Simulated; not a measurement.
# BN under biaxial strain, [001] free

How do the gap, the valleys and the masses of BN change in a film strained to its substrate, grown along [001]? The cell was relaxed beforehand at this level; its volume lies 1.4 % under that of the starting entry.

Main program and level: unnamed code; DFT r2SCAN, scalar-relativistic, plane waves, PAW; PAW set soft_1.

## (1) The structure

Symmetry: F-43m, No. 216, cubic system. The conventional cell has a = 3.609 Å, b = 3.609 Å, c = 3.609 Å, α = 90.00°, β = 90.00°, γ = 90.00°. Nearest to B lie 4 N at 1.56 Å. Nearest to N lie 4 B at 1.56 Å. Farther neighbours and most contacts between anions are not listed.

Structure file:

```cif
data_structure
_symmetry_space_group_name_H-M 'P 1'
_symmetry_Int_Tables_number 1
_cell_length_a 2.5518
_cell_length_b 2.5518
_cell_length_c 2.5518
_cell_angle_alpha 60.000
_cell_angle_beta 60.000
_cell_angle_gamma 60.000
_cell_volume 11.75
loop_
_atom_site_label
_atom_site_type_symbol
_atom_site_fract_x
_atom_site_fract_y
_atom_site_fract_z
_atom_site_occupancy
B1 B 0.00000 0.00000 0.00000 1
N2 N 0.25000 0.25000 0.25000 1
```

## (2) Tighter thresholds

The runs that follow take small differences, which need a base closer to rest than an ordinary relaxation gives.

input.yaml

```yaml
crystal:
  lattice:
    - [0.0, 1.8043631375, 1.8043631375]
    - [1.8043631375, 0.0, 1.8043631375]
    - [1.8043631375, 1.8043631375, 0.0]
  atoms:
    - { symbol: B, position: [0.0, 0.0, 0.0] }
    - { symbol: "N", position: [0.25, 0.25, 0.25] }
kpoints:
  mp_grid: { grid: [8, 8, 8] }
hamiltonian:
  xc: r2scan
  pseudopotentials: { kind: paw, paw: { folder: soft_1 } }
scf:
  occupations: { method: fixed }
output:
  forces: true
  stress: true
  eigenvalues: true
relax:
  adjacent_minimum: "off"
  f_tol: 0.001
  max_steps: 60
  cell: { stress_tol: 0.01 }
```

Started as:

```console
dft run input.yaml --threads 4 --pin off --max-ram 9216MiB --backend cpu --events-out ev --progress --plain --runs-dir out
```

Numbers of over 12 decimals in the logs are rounded to 6 here.

Log:

```text
Engine: dft, aarch64-unknown-linux-gnu
Pseudopotentials: kind: paw
Pseudopotential: B, paw, valence charge 3, recommended cutoff 500 eV (meta_gga), soft_1/B.paw
Pseudopotential: N, paw, valence charge 5, recommended cutoff 500 eV (meta_gga), soft_1/N.paw
Functional definition: r2SCAN
  parameter k0 = 0.174
  parameter k1 = 0.065
  parameter a1 = 4.9479
  exchange = r2scan_x(k0 = k0, k1 = k1, a1 = a1)
[...]
--- Relaxed structure (3 steps of the walk, 3 accepted, 1 SCFs on fresh bases) ---
  F+E_penalty+E_count = -544.00923922 eV   max|allowed force component| = 1.252e-16 eV/Å   (the final SCF, on the basis selected at the relaxed cell)
  cell:  # Å, volume = 11.7504 Å³
    - [0, 1.804433, 1.804433]
    - [1.804433, 0, 1.804433]
    - [1.804433, 1.804433, 0]
  atoms:
    - { symbol: B, position: [0, 0, 0] }
    - { symbol: N, position: [0.25, 0.25, 0.25] }
[key lines of the parts left out:]
SCF converged after 4 iterations
Free energy (F): -544.009239 eV
Fermi energy:    11.080307 eV
P = ⅓ Tr σ = 0.0004 GPa (0.004 kbar)
```

The job ended after 1.1 s (4 threads of Arm Neoverse V2, shared host; peak memory 0.36 GiB).

Little changed from the start: no atom moved by 0.005 Å and no cell edge by 0.1 %.

A gap read on the k-mesh alone can miss the band edges.

This step gave:

| Quantity | Value |
| --- | --- |
| free energy | -544.0092 eV |
| pressure | 3.57e-4 GPa |
| energy per atom | -272.0046 eV |
| volume per atom | 5.875 Å³/atom |
| VBM k | 0, 0, 0 |
| CBM k | 0, -0.5, -0.5 |
| gap on the ground-state mesh | 4.994 eV |
| direct gap on the ground-state mesh | 9.581 eV |

## (3) Cell, strain +0 %

A single point: the atoms stay put, and the electrons are solved self-consistently.

The unstrained member of the series.

input.yaml, the sections that differ from step 2:

```yaml
crystal:
  lattice:
    - [0.0, 1.8044334624, 1.8044334624]
    - [1.8044334624, 0.0, 1.8044334624]
    - [1.8044334624, 1.8044334624, 0.0]
  atoms:
    - { symbol: B, position: [0.0, 0.0, 0.0] }
    - { symbol: "N", position: [0.25, 0.25, 0.25] }
scf:
  occupations: { method: gaussian, width: 0.02 }
# kpoints, hamiltonian, output: as in step 2
# relax: removed
```

Log:

```text
[...]
Crystal: 2 atoms, lattice volume = 11.750 Å³
Basis set: ecut = 500 eV, 307 PW (Γ), exchange–correlation on 80×80×80 points (64 copies of the dense FFT grid, shifted against one another)
Bands: 8, of which v1, the nominal top of the filled ones, is band 4 counted from 1 (3 counted from 0)
Symmetry: 24 space group operations
[...]
k-points: 29 of 512 (time reversal used)
[...]
Free energy (F): -544.009239 eV
[...]
Internal energy: -544.009239 eV  (E = F + TS)
E sigma→0 (E₀):  -544.009239 eV
Fermi energy:    13.577454 eV
[...]
--- Stress (GPa, compression-positive) ---
        0.000685      -0.000000      -0.000000
        0.000000       0.000685       0.000000
       -0.000000       0.000000       0.000685
  P = ⅓ Tr σ = 0.0007 GPa (0.007 kbar)
--- Band table (eV; the first three rows and the last of 29) ---
[...]
[key lines of the parts left out:]
SCF converged after 7 iterations
```

Run time: 0.41 s. Hardware: 4 threads; peak memory 0.35 GiB.

The pressure is 0.00 GPa.

The run ends at a pressure of 0.00 GPa.

## (4) Band edges, strain +0 %

The curvature is taken from levels at small steps around each extremum, in 13 directions and at two step lengths.

input.yaml, the sections that differ from step 3:

```yaml
scf:
  occupations: { method: gaussian, width: 0.01 }
  n_extra_bands: 8
output:
  eigenvalues: true
  eigenstates:
    kpoints:
      - [0.0, -0.5, -0.5]
      - [0.0, -0.497702524, -0.497702524]
      - [0.002297476, -0.5, -0.497702524]
      - [0.002297476, -0.497702524, -0.5]
      - [0.001624561, -0.498375439, -0.496750878]
      - [-0.001624561, -0.498375439, -0.5]
      - [0.001624561, -0.496750878, -0.498375439]
      - [-0.001624561, -0.5, -0.498375439]
      [... 98 more points cut here ...]
checkpoint:
  read: start.run
  write: ck
  compress: false
  write_wavefunctions: false
  write_every: 100000
# crystal, kpoints, hamiltonian: as in step 3
```

Log:

```text
[...]
Crystal: 2 atoms, lattice volume = 11.750 Å³
Basis set: ecut = 500 eV, 307 PW (Γ), exchange–correlation on 80×80×80 points (64 copies of the dense FFT grid, shifted against one another)
Bands: 12, of which v1, the nominal top of the filled ones, is band 4 counted from 1 (3 counted from 0)
Symmetry: 24 space group operations
[...]
k-points: 29 of 512 (time reversal used)
[...]
Fermi energy:    13.577430 eV
[...]
--- Band table (eV; the first three rows and the last of 29) ---
  k-point 0: bands = [-10.2707, 11.0803, 11.0803, 11.0803, 20.6611, 20.6611, 20.6611, 22.1797, ... 4 higher]
  k-point 1: bands = [-9.8771, 9.1149, 10.6866, 10.6866, 21.0344, 21.2623, 21.2623, 23.4499, ... 4 higher]
  k-point 2: bands = [-8.7373, 5.3425, 9.9078, 9.9078, 21.4608, 22.2573, 22.2573, 25.6846, ... 4 higher]
  k-point 28: bands = [-4.2345, 3.0877, 3.8399, 4.3708, 21.4494, 25.3939, 26.5870, 26.7248, ... 4 higher]
[key lines of the parts left out:]
SCF converged after 2 iterations
Free energy (F): -544.009239 eV
```

Elapsed: 0.67 s, on 4 threads; peak memory 0.33 GiB; 2.2 s of CPU time.

Principal masses from central differences at 0.008 and 0.03 1/Å; none where several bands meet, where no mass tensor could be fitted or where the gap at the point is too small for a parabola. Band extrema:

| band | point | k1 | k2 | k3 | valleys in the zone | degeneracy | E - E_VBM (eV) | direct gap there (eV) | m1 (m_e) | m2 (m_e) | m3 (m_e) | DOS mass of one valley (m_e) | conductivity mass (m_e) | non-parabolicity (1/eV) |
| --- | --- | --- | --- | --- | --- | --- | --- | --- | --- | --- | --- | --- | --- | --- |
| conduction | X | 0 | -0.5 | -0.5 | 3 | 1 | 4.994 | 10.11 | 0.291 | 0.291 | 0.871 | 0.42 | 0.375 | - |
| valence | Γ | 0 | 0 | 0 | 1 | 3 | 0 | 9.581 | - | - | - | - | - | - |

The gap is 4.994 eV.

## (5) Cell, strain -0.5 %

The strain in the plane is imposed. The free axis is adjusted in a few runs until its stress vanishes, with the ions relaxed where symmetry leaves them free; the last run is shown.

input.yaml, the sections that differ from step 4:

```yaml
crystal:
  lattice:
    - [0.0, 1.7954112951, 1.8082550021]
    - [1.7954112951, 0.0, 1.8082550021]
    - [1.7954112951, 1.7954112951, 0.0]
  atoms:
    - { symbol: B, position: [0.0, 0.0, 0.0] }
    - { symbol: "N", position: [0.25, 0.25, 0.25] }
scf:
  occupations: { method: gaussian, width: 0.02 }
output:
  forces: true
  stress: true
  eigenvalues: true
# kpoints, hamiltonian: as in step 4
# checkpoint: removed
```

Log:

```text
[...]
Crystal: 2 atoms, lattice volume = 11.658 Å³
Basis set: ecut = 500 eV, 291 PW (Γ), exchange–correlation on 80×80×80 points (64 copies of the dense FFT grid, shifted against one another)
Bands: 8, of which v1, the nominal top of the filled ones, is band 4 counted from 1 (3 counted from 0)
Symmetry: 8 space group operations
[...]
k-points: 59 of 512 (time reversal used)
[...]
Free energy (F): -544.007536 eV
[...]
Internal energy: -544.007536 eV  (E = F + TS)
E sigma→0 (E₀):  -544.007536 eV
Fermi energy:    13.701523 eV
[...]
--- Stress (GPa, compression-positive) ---
        4.706047       0.000000       0.000000
        0.000000       4.706047       0.000000
       -0.000000       0.000000      -0.003783
  P = ⅓ Tr σ = 3.1361 GPa (31.361 kbar)
--- Band table (eV; the first three rows and the last of 59) ---
[...]
[key lines of the parts left out:]
SCF converged after 7 iterations
```

It took 0.58 s on 4 threads; peak memory 0.35 GiB.

With a free strain of +0.21 %, built into this cell, the stress on the free axis is gone.

## (6) Band edges, strain -0.5 %

input.yaml, the sections that differ from step 5:

```yaml
scf:
  occupations: { method: gaussian, width: 0.01 }
  n_extra_bands: 8
output:
  eigenvalues: true
  eigenstates:
    kpoints:
      - [0.0, 0.5, 0.5]
      - [0.0, 0.502285989, 0.502285989]
      - [0.002285989, 0.5, 0.502285989]
      - [0.002302342, 0.502302342, 0.5]
      - [0.001616438, 0.501616438, 0.503232876]
      - [-0.001616438, 0.501616438, 0.5]
      - [0.001628001, 0.50324444, 0.501616438]
      - [-0.001628001, 0.499988437, 0.501616438]
      [... 204 more points cut here ...]
checkpoint:
  read: start.run
  write: ck
  compress: false
  write_wavefunctions: false
  write_every: 100000
# crystal, kpoints, hamiltonian: as in step 5
```

Log:

```text
[...]
Crystal: 2 atoms, lattice volume = 11.658 Å³
Basis set: ecut = 500 eV, 291 PW (Γ), exchange–correlation on 80×80×80 points (64 copies of the dense FFT grid, shifted against one another)
Bands: 12, of which v1, the nominal top of the filled ones, is band 4 counted from 1 (3 counted from 0)
Symmetry: 8 space group operations
[...]
k-points: 59 of 512 (time reversal used)
[...]
Fermi energy:    13.701501 eV
[...]
--- Band table (eV; the first three rows and the last of 59) ---
  k-point 0: bands = [-10.2348, 11.1596, 11.2328, 11.2328, 20.8119, 20.8119, 20.8636, 22.4441, ... 4 higher]
  k-point 1: bands = [-9.8386, 9.2323, 10.7811, 10.8419, 21.2151, 21.4217, 21.4591, 23.7011, ... 4 higher]
  k-point 2: bands = [-8.6909, 5.4385, 9.9833, 10.0696, 21.6666, 22.4382, 22.4426, 25.9239, ... 4 higher]
  k-point 58: bands = [-4.4996, 1.7328, 6.1172, 6.1172, 16.2991, 21.2261, 30.7021, 30.7021, ... 4 higher]
[key lines of the parts left out:]
SCF converged after 2 iterations
Free energy (F): -544.007536 eV
```

It took 1.2 s on 4 threads; peak memory 0.34 GiB.

Principal masses from central differences at 0.008 and 0.03 1/Å; none where several bands meet, where no mass tensor could be fitted or where the gap at the point is too small for a parabola; further search points (duplicates, points on the flank of a listed extremum, points without a mass tensor) are left out. Band extrema:

| band | point | k1 | k2 | k3 | valleys in the zone | degeneracy | E - E_VBM (eV) | direct gap there (eV) | m1 (m_e) | m2 (m_e) | m3 (m_e) | DOS mass of one valley (m_e) | conductivity mass (m_e) | non-parabolicity (1/eV) |
| --- | --- | --- | --- | --- | --- | --- | --- | --- | --- | --- | --- | --- | --- | --- |
| conduction | X | 0 | 0.5 | 0.5 | 2 | 1 | 4.937 | 10.15 | 0.291 | 0.292 | 0.863 | 0.418 | 0.374 | - |
| conduction | X | 0.5 | 0.5 | 0 | 1 | 1 | 5.066 | 10.18 | 0.29 | 0.29 | 0.879 | 0.42 | 0.373 | - |
| valence | Γ | 0 | 0 | 0 | 1 | 2 | 0 | 9.579 | - | - | - | - | - | - |

The gap is 4.937 eV, -57 meV against the first member of the series.

## (7) Cell, strain +0.5 %

input.yaml, the sections that differ from step 6:

```yaml
crystal:
  lattice:
    - [0.0, 1.8134556297, 1.8006119226]
    - [1.8134556297, 0.0, 1.8006119226]
    - [1.8134556297, 1.8134556297, 0.0]
  atoms:
    - { symbol: B, position: [0.0, 0.0, 0.0] }
    - { symbol: "N", position: [0.25, 0.25, 0.25] }
scf:
  occupations: { method: gaussian, width: 0.02 }
output:
  forces: true
  stress: true
  eigenvalues: true
# kpoints, hamiltonian: as in step 6
# checkpoint: removed
```

Log:

```text
[...]
Crystal: 2 atoms, lattice volume = 11.843 Å³
Basis set: ecut = 500 eV, 307 PW (Γ), exchange–correlation on 80×80×80 points (64 copies of the dense FFT grid, shifted against one another)
Bands: 8, of which v1, the nominal top of the filled ones, is band 4 counted from 1 (3 counted from 0)
Symmetry: 8 space group operations
[...]
k-points: 59 of 512 (time reversal used)
[...]
Free energy (F): -544.007574 eV
[...]
Internal energy: -544.007574 eV  (E = F + TS)
E sigma→0 (E₀):  -544.007574 eV
Fermi energy:    13.428059 eV
[...]
--- Stress (GPa, compression-positive) ---
       -4.538024       0.000000      -0.000000
        0.000000      -4.538024      -0.000000
       -0.000000      -0.000000      -0.008214
  P = ⅓ Tr σ = -3.0281 GPa (-30.281 kbar)
--- Band table (eV; the first three rows and the last of 59) ---
[...]
[key lines of the parts left out:]
SCF converged after 7 iterations
```

Elapsed: 0.59 s, on 4 threads; peak memory 0.35 GiB.

With a free strain of -0.21 %, built into this cell, the stress on the free axis is gone.

## (8) Band edges, strain +0.5 %

input.yaml, the sections that differ from step 7:

```yaml
scf:
  occupations: { method: gaussian, width: 0.01 }
  n_extra_bands: 8
output:
  eigenvalues: true
  eigenstates:
    kpoints:
      - [0.0, 0.5, 0.5]
      - [0.0, 0.502308963, 0.502308963]
      - [0.002308963, 0.5, 0.502308963]
      - [0.00229261, 0.50229261, 0.5]
      - [0.001632684, 0.501632684, 0.503265367]
      - [-0.001632684, 0.501632684, 0.5]
      - [0.00162112, 0.503253804, 0.501632684]
      - [-0.00162112, 0.500011563, 0.501632684]
      [... 151 more points cut here ...]
checkpoint:
  read: start.run
  write: ck
  compress: false
  write_wavefunctions: false
  write_every: 100000
# crystal, kpoints, hamiltonian: as in step 7
```

Log:

```text
[...]
Crystal: 2 atoms, lattice volume = 11.843 Å³
Basis set: ecut = 500 eV, 307 PW (Γ), exchange–correlation on 80×80×80 points (64 copies of the dense FFT grid, shifted against one another)
Bands: 12, of which v1, the nominal top of the filled ones, is band 4 counted from 1 (3 counted from 0)
Symmetry: 8 space group operations
[...]
k-points: 59 of 512 (time reversal used)
[...]
Fermi energy:    13.428034 eV
[...]
--- Band table (eV; the first three rows and the last of 59) ---
  k-point 0: bands = [-10.3059, 10.9307, 10.9307, 11.0012, 20.4621, 20.5133, 20.5133, 21.9182, ... 4 higher]
  k-point 1: bands = [-9.9147, 8.9985, 10.5342, 10.5938, 20.8359, 21.0878, 21.1058, 23.2026, ... 4 higher]
  k-point 2: bands = [-8.7828, 5.2482, 9.7491, 9.8330, 21.2393, 22.0747, 22.0947, 25.4494, ... 4 higher]
  k-point 58: bands = [-4.5581, 1.7251, 5.8093, 5.8093, 15.8548, 20.6452, 30.2173, 30.2173, ... 4 higher]
[key lines of the parts left out:]
SCF converged after 2 iterations
Free energy (F): -544.007574 eV
```

Run time: 1 s. Hardware: 4 threads; peak memory 0.33 GiB.

Principal masses from central differences at 0.008 and 0.03 1/Å; none where several bands meet, where no mass tensor could be fitted or where the gap at the point is too small for a parabola. Band extrema:

| band | point | k1 | k2 | k3 | valleys in the zone | degeneracy | E - E_VBM (eV) | direct gap there (eV) | m1 (m_e) | m2 (m_e) | m3 (m_e) | DOS mass of one valley (m_e) | conductivity mass (m_e) | non-parabolicity (1/eV) |
| --- | --- | --- | --- | --- | --- | --- | --- | --- | --- | --- | --- | --- | --- | --- |
| conduction | X | 0 | 0.5 | 0.5 | 2 | 1 | 4.979 | 10.07 | 0.291 | 0.292 | 0.88 | 0.421 | 0.375 | - |
| conduction | X | 0.5 | 0.5 | 0 | 1 | 1 | 4.854 | 10.05 | 0.293 | 0.293 | 0.864 | 0.42 | 0.376 | - |
| valence | Γ | 0 | 0 | 0 | 1 | 1 | 0 | 9.461 | 0.481 | 0.513 | 0.513 | 0.502 | 0.502 | - |

The gap is 4.854 eV, -141 meV against the first member of the series.

## (9) Cell, strain -1 %

input.yaml, the sections that differ from step 8:

```yaml
crystal:
  lattice:
    - [0.0, 1.7863891278, 1.8120765419]
    - [1.7863891278, 0.0, 1.8120765419]
    - [1.7863891278, 1.7863891278, 0.0]
  atoms:
    - { symbol: B, position: [0.0, 0.0, 0.0] }
    - { symbol: "N", position: [0.25, 0.25, 0.25] }
scf:
  occupations: { method: gaussian, width: 0.02 }
output:
  forces: true
  stress: true
  eigenvalues: true
# kpoints, hamiltonian: as in step 8
# checkpoint: removed
```

Log:

```text
[...]
Crystal: 2 atoms, lattice volume = 11.565 Å³
Basis set: ecut = 500 eV, 291 PW (Γ), exchange–correlation on 80×80×80 points (64 copies of the dense FFT grid, shifted against one another)
Bands: 8, of which v1, the nominal top of the filled ones, is band 4 counted from 1 (3 counted from 0)
Symmetry: 8 space group operations
[...]
k-points: 59 of 512 (time reversal used)
[...]
Free energy (F): -544.002327 eV
[...]
Internal energy: -544.002327 eV  (E = F + TS)
E sigma→0 (E₀):  -544.002327 eV
Fermi energy:    13.827916 eV
[...]
--- Stress (GPa, compression-positive) ---
        9.588271      -0.000000      -0.000000
        0.000000       9.588271      -0.000000
       -0.000000      -0.000000      -0.015820
  P = ⅓ Tr σ = 6.3869 GPa (63.869 kbar)
--- Band table (eV; the first three rows and the last of 59) ---
[...]
[key lines of the parts left out:]
SCF converged after 7 iterations
```

Wall time 0.59 s (4 threads); peak memory 0.35 GiB.

With a free strain of +0.42 %, built into this cell, the stress on the free axis is gone.

[end of part 1 of 3]

[Launcher and loader lines and one remark on files are left out of these logs.]

[Logs are printed without paths, hosts, clocks, repeated set-up lines and the standing remarks that a program may print on its own settings, such as how far it seeks lower states.]

[Hosts, paths, dates, database ids (printed as entryN), source tags and the programs' standing remarks are cut or masked in the printed files.]
